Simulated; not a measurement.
# Optical spectrum of FeH2S2 (model structure), level by level, part 2 of 2

How far do the settings move the optical read-outs of FeH2S2 (model structure)? The cell was made here by substitution or stacking, whether or not such a phase is known.

DFT, PBE, plane-wave PAW, default files, scalar-relativistic, independent-particle optical response without local fields.

So far. Step 5 (Functional LDA): The strongest peak goes from 10.5 to 10.4 eV, at 1.6 times the base run's time. Step 6 (Uniaxial strain, x +6.0 %): The static polarisability goes from 13.8 to 12.7 Å, the least direct gap goes from 0.244 to 0.218 eV, the onset goes from 0.244 to 0.218 eV and the strongest peak, at 10.5 eV before, now lies at 6.35 eV, at 1.9 times the base run's time.

## (7) Open boundary along the normal

A sheet's results per area should not hang on the cell's height; this step tests that.

input.yaml reads:

```yaml
crystal:
  lattice:
    - [3.7383338892, 0.0, 0.0]
    - [-1.8691669446, 3.2374921158, 0.0]
    - [0.0, 0.0, 20.2]
  atoms:
    - { symbol: Fe, position: [0.6666666667, 0.3333333333, 0.5], spin: 3.0 }
    - { symbol: S, position: [0.0, 0.0, 0.5613871728] }
    - { symbol: S, position: [0.3333333333, 0.6666666667, 0.4386128272] }
    - { symbol: H, position: [0.0, 0.0, 0.6285992462] }
    - { symbol: H, position: [0.3333333333, 0.6666666667, 0.3714007538] }
  periodic: [true, true, false]
magnetization:
  spin_polarized: true
kpoints:
  mp_grid: { grid: [8, 8, 1] }
scf:
  occupations: { method: gaussian, width: 0.02 }
hamiltonian:
  xc: pbe
  pseudopotentials: { kind: paw }
output:
  optics:
    e_range: [0, 20]
    de: 0.05
    sigma: 0.1
    nscf_kmesh: { grid: [12, 12, 1] }
    bands: { spectra_wanted_up_to: 20 }
```

Run with:

```
dft run input.yaml --threads 4 --pin off --max-ram 8192MiB --backend cpu --events-out ev --progress --plain --runs-dir out
```

Numbers of over 12 decimals in the logs are rounded to 6 here.

Log:

```text
[...]
Crystal: 5 atoms, lattice volume = 413.806 Å³
Basis set: ecut = 420 eV, 8107 PW (Γ)
Bands: 22, of which v1, the nominal top of the filled ones, is band 15 counted from 1 (14 counted from 0)
[...]
k-points: 10 of 64
[...]
SCF 1 converged in 16 iterations: F = -6316.590135 eV  dr2 = 1.91e-14
[...]
SCF converged after 16 iterations
Magnetization: 4.0000 μB (17.0000 up, 13.0000 down)
[...]
Free energy (F): -6316.590135 eV
[...]
Fermi energy:    -3.405800 eV
[...]
(head of the table of spectra)
# eps_inf(xx yy zz) = 6.080057 6.080057 1.835229
# eps_inf_bands = all
# eps_inf_summed_bands(xx yy zz) = 6.072449 6.072449 1.827946
# eps_inf_completed(xx yy zz) = 6.080057 6.080057 1.835229
# k_sum = mesh_cells
# eps2_relative_error = 0.0010
# eps_inf_relative_error = 0.0038
# f_sum_n_eff(xx yy zz) = 17.385811 17.385811 17.605863 of n_electrons = 30.000000
# f_sum_n_eff_momentum_only(xx yy zz) = 18.678688 18.678688 18.998570
# n_bands = 144
# n_bands_set_by = photon_energy
# valid_up_to_ev = 26.804095
# evaluated_top_ev = 120.100000
# all_electron_strengths = true
# band_completion = completed
# lanczos_steps = 6
# wanted_up_to_ev = 20.000000
# change_inside_cells = 0.0004 (estimated)
```

It took 70 s on 4 threads of Intel Xeon Platinum 8488C (Sapphire Rapids), shared host; peak memory 2.3 GiB; 4.3 min of CPU time.

This step gave:

- absolute magnetization: 4.040 μB
- site moments: 3.395, 0.04431, 0.04431, 0.001457, 0.001457 μB
- static polarisability along x: 13.82 Å
- onset (0.5 % absorbance, or the direct gap if higher): 0.2441 eV
- strongest absorbance peak: 7.549 eV
- peak absorbance: 12.55 %
- least direct gap on the mesh: 0.2441 eV
- bands summed: 144
- spectra valid up to: 26.80 eV
- program's estimate of the k-sum error in Im epsilon: 0.1 %
- electrons in the f-sum: 17.39

The absorbance of the free sheet has structure finer than the step of the table below, so its rows give means over 1 eV, whole bins alone (the curve runs from 0 to 20 eV). Peaks (eV: height): base run 3.5: 7.28, 4.5: 8.33, 7.2: 12.3, 7.6: 12.1, 8.8: 12.0, 10.5: 12.5, 13.9: 8.14; open boundary along the normal 3.5: 7.26, 4.5: 8.35, 4.8: 6.59, 7.2: 12.2, 7.5: 12.5, 8.8: 12.2, 10.5: 11.6.

The runs together. The absorbance of the free sheet by photon energy; means over each step:

```tsv
photon energy (eV)	base run (%)	open boundary along the normal (%)
1	1.11	1.11
2	1.20	1.20
3	3.12	3.12
4	5.75	5.76
5	5.36	5.32
6	5.60	5.59
7	11.4	11.5
8	10.7	10.6
9	10.2	10.2
10	10.00	10.2
11	9.82	9.68
12	7.59	7.68
13	7.04	7.04
14	7.02	6.94
15	5.46	5.51
16	3.63	3.60
17	3.20	3.20
18	2.69	2.75
19	2.35	2.27
```

The static polarisability stays at 13.8 Å, the least direct gap stays at 0.244 eV, the onset stays at 0.244 eV and the strongest peak, at 10.5 eV before, now lies at 7.55 eV, at 2.1 times the base run's time.

## (8) Functional PBEsol

The cell stays as it is, so only the potential changes with the functional.

This step: DFT, PBEsol, plane-wave PAW, default files, scalar-relativistic, independent-particle optical response without local fields.

input.yaml, as its differences from that of step 7:

```diff
@@ -11,3 +11,2 @@
     - { symbol: H, position: [0.3333333333, 0.6666666667, 0.3714007538] }
-  periodic: [true, true, false]
 magnetization:
@@ -19,3 +18,3 @@
 hamiltonian:
-  xc: pbe
+  xc: pbesol
   pseudopotentials: { kind: paw }
```

Log:

```text
[...]
Crystal: 5 atoms, lattice volume = 244.477 Å³
Basis set: ecut = 420 eV, 4795 PW (Γ)
Bands: 22, of which v1, the nominal top of the filled ones, is band 15 counted from 1 (14 counted from 0)
[...]
k-points: 10 of 64
[...]
SCF 1 converged in 17 iterations: F = -6250.056857 eV  dr2 = 5.36e-12
[...]
SCF converged after 17 iterations
Magnetization: 4.0000 μB (17.0000 up, 13.0000 down)
[...]
Free energy (F): -6250.056857 eV
[...]
Fermi energy:    -0.667491 eV
[...]
(head of the table of spectra)
# eps_inf(xx yy zz) = 17.772699 17.772699 2.426704
# eps_inf_bands = all
# eps_inf_summed_bands(xx yy zz) = 17.759613 17.759613 2.414228
# eps_inf_completed(xx yy zz) = 17.772699 17.772699 2.426704
# k_sum = mesh_cells
# eps2_relative_error = 0.0013
# eps_inf_relative_error = 0.0037
# smearing_carriers = left_out (output.optics.smearing_carriers)
# f_sum_n_eff(xx yy zz) = 17.362751 17.362751 17.618935 of n_electrons = 30.000000
# f_sum_n_eff_momentum_only(xx yy zz) = 18.685733 18.685733 19.014345
# n_bands = 101
# n_bands_set_by = photon_energy
# valid_up_to_ev = 26.314809
# evaluated_top_ev = 119.300000
# all_electron_strengths = true
# band_completion = completed
# lanczos_steps = 7
# wanted_up_to_ev = 20.000000
# change_inside_cells = 0.0008 (estimated)
```

Run time: 33 s. Hardware: 4 threads; peak memory 1.6 GiB; 2.1 min of CPU time.

This step gave:

```
magnetization                                         : 4.000 μB
absolute magnetization                                : 4.031 μB
site moments                                          : 3.385, 0.04534, 0.04534, 0.001891, 0.001891 μB
static polarisability along x                         : 26.96 Å
onset (0.5 % absorbance, or the direct gap if higher) : 0.1560 eV
strongest absorbance peak                             : 7.600 eV
peak absorbance                                       : 12.87 %
least direct gap on the mesh                          : 0.1560 eV
bands summed                                          : 101
spectra valid up to                                   : 26.31 eV
program's estimate of the k-sum error in Im epsilon   : 0.13 %
electrons in the f-sum                                : 17.36
```

The gap is nearly closed at this step, so fixed occupations are doubtful.

The absorbance of the free sheet has structure finer than the step of the table below, so its rows give means over 0.5 eV, whole bins alone (the curve runs from 0 to 20 eV). Peaks (eV: height): base run 3.45: 7.28, 4.45: 8.33, 7.15: 12.3, 7.60: 12.1, 8.80: 12.0, 10.50: 12.5, 13.90: 8.14; functional PBEsol 0.40: 7.41, 4.35: 8.71, 7.15: 12.5, 7.60: 12.9, 8.75: 11.8, 10.45: 12.5, 13.45: 7.89.

The runs together. Table of absorbance of the free sheet by photon energy; means over each step:

```tsv
photon energy (eV)	base run (%)	functional PBEsol (%)
0.5	3.61	4.17
1.0	0.0796	0.193
1.5	1.12	1.57
2.0	1.29	0.930
2.5	0.674	0.590
3.0	2.67	2.85
3.5	6.29	6.02
4.0	4.77	5.13
4.5	6.61	6.52
5.0	6.04	6.32
5.5	3.26	3.04
6.0	4.74	6.36
6.5	10.4	10.8
7.0	11.8	12.0
7.5	11.5	11.7
8.0	10.7	10.3
8.5	9.55	9.80
9.0	10.9	10.4
9.5	9.41	9.29
10.0	9.80	9.84
10.5	11.4	11.5
11.0	9.49	9.30
11.5	8.41	8.39
12.0	7.51	7.04
12.5	7.21	7.15
13.0	6.71	6.61
13.5	7.37	7.38
14.0	7.27	6.93
14.5	6.08	6.01
15.0	5.55	5.36
15.5	4.38	4.13
16.0	3.57	3.42
16.5	3.24	3.15
17.0	3.27	3.16
17.5	3.14	3.05
18.0	2.68	2.62
18.5	2.55	2.57
19.0	2.28	2.21
19.5	2.03	2.01
```

The static polarisability goes from 13.8 to 27.0 Å, the least direct gap goes from 0.244 to 0.156 eV, the onset goes from 0.244 to 0.156 eV and the strongest peak, at 10.5 eV before, now lies at 7.60 eV, at about the same cost.

## (9) The ladder

Times are for 4 threads of Intel Xeon Platinum 8488C (Sapphire Rapids), shared host. Results by setting:

```tsv
no.	run	strongest absorbance peak (eV)	time	memory (GiB)
1	spectrum	10.52	33 s	1.6
2	line width, 0.2 eV	7.090	33 s	1.6
3	functional LDA	10.44	54 s	1.6
4	uniaxial strain, x +6.0 %	6.351	62 s	2.6
5	open boundary along the normal	7.549	70 s	2.3
6	functional PBEsol	7.600	33 s	1.6
```

## (10) Results

```json
{
  "static polarisability along x": "13.8 Å",
  "onset (0.5 % absorbance, or the direct gap if higher)": "0.244 eV",
  "strongest absorbance peak": "10.5 eV",
  "peak absorbance": "12.6 %"
}
```

What this shows: The static polarisability moves most in “functional PBEsol” (+95 %), “line width, 0.2 eV” (+11 %) and “uniaxial strain, x +6.0 %” (-8 %). It changes by under 1 % in “open boundary along the normal”. Lines 0.1 eV wide carry a tail of absorption under the direct gap, past the threshold already at 0.19 eV. Excitons and phonon-assisted transitions are missing, and so are local fields; PBE gaps are as a rule too small, which pulls the onset down and the polarisability up. In the base run ε includes the program's bounded estimate of what the bands above those summed add. The magnetic state comes from one start and need not be the lowest. In the base run the cell is 20.2 Å high, and the in-plane polarisability is (ε − 1) times that height over 4π; a run in another cell uses its own height.

[Logs are printed without paths, hosts, clocks, repeated set-up lines and the standing remarks that a program may print on its own settings, such as how far it seeks lower states.]

[Hosts, paths, dates, database ids (printed as entryN), source tags and the programs' standing remarks are cut or masked in the printed files.]
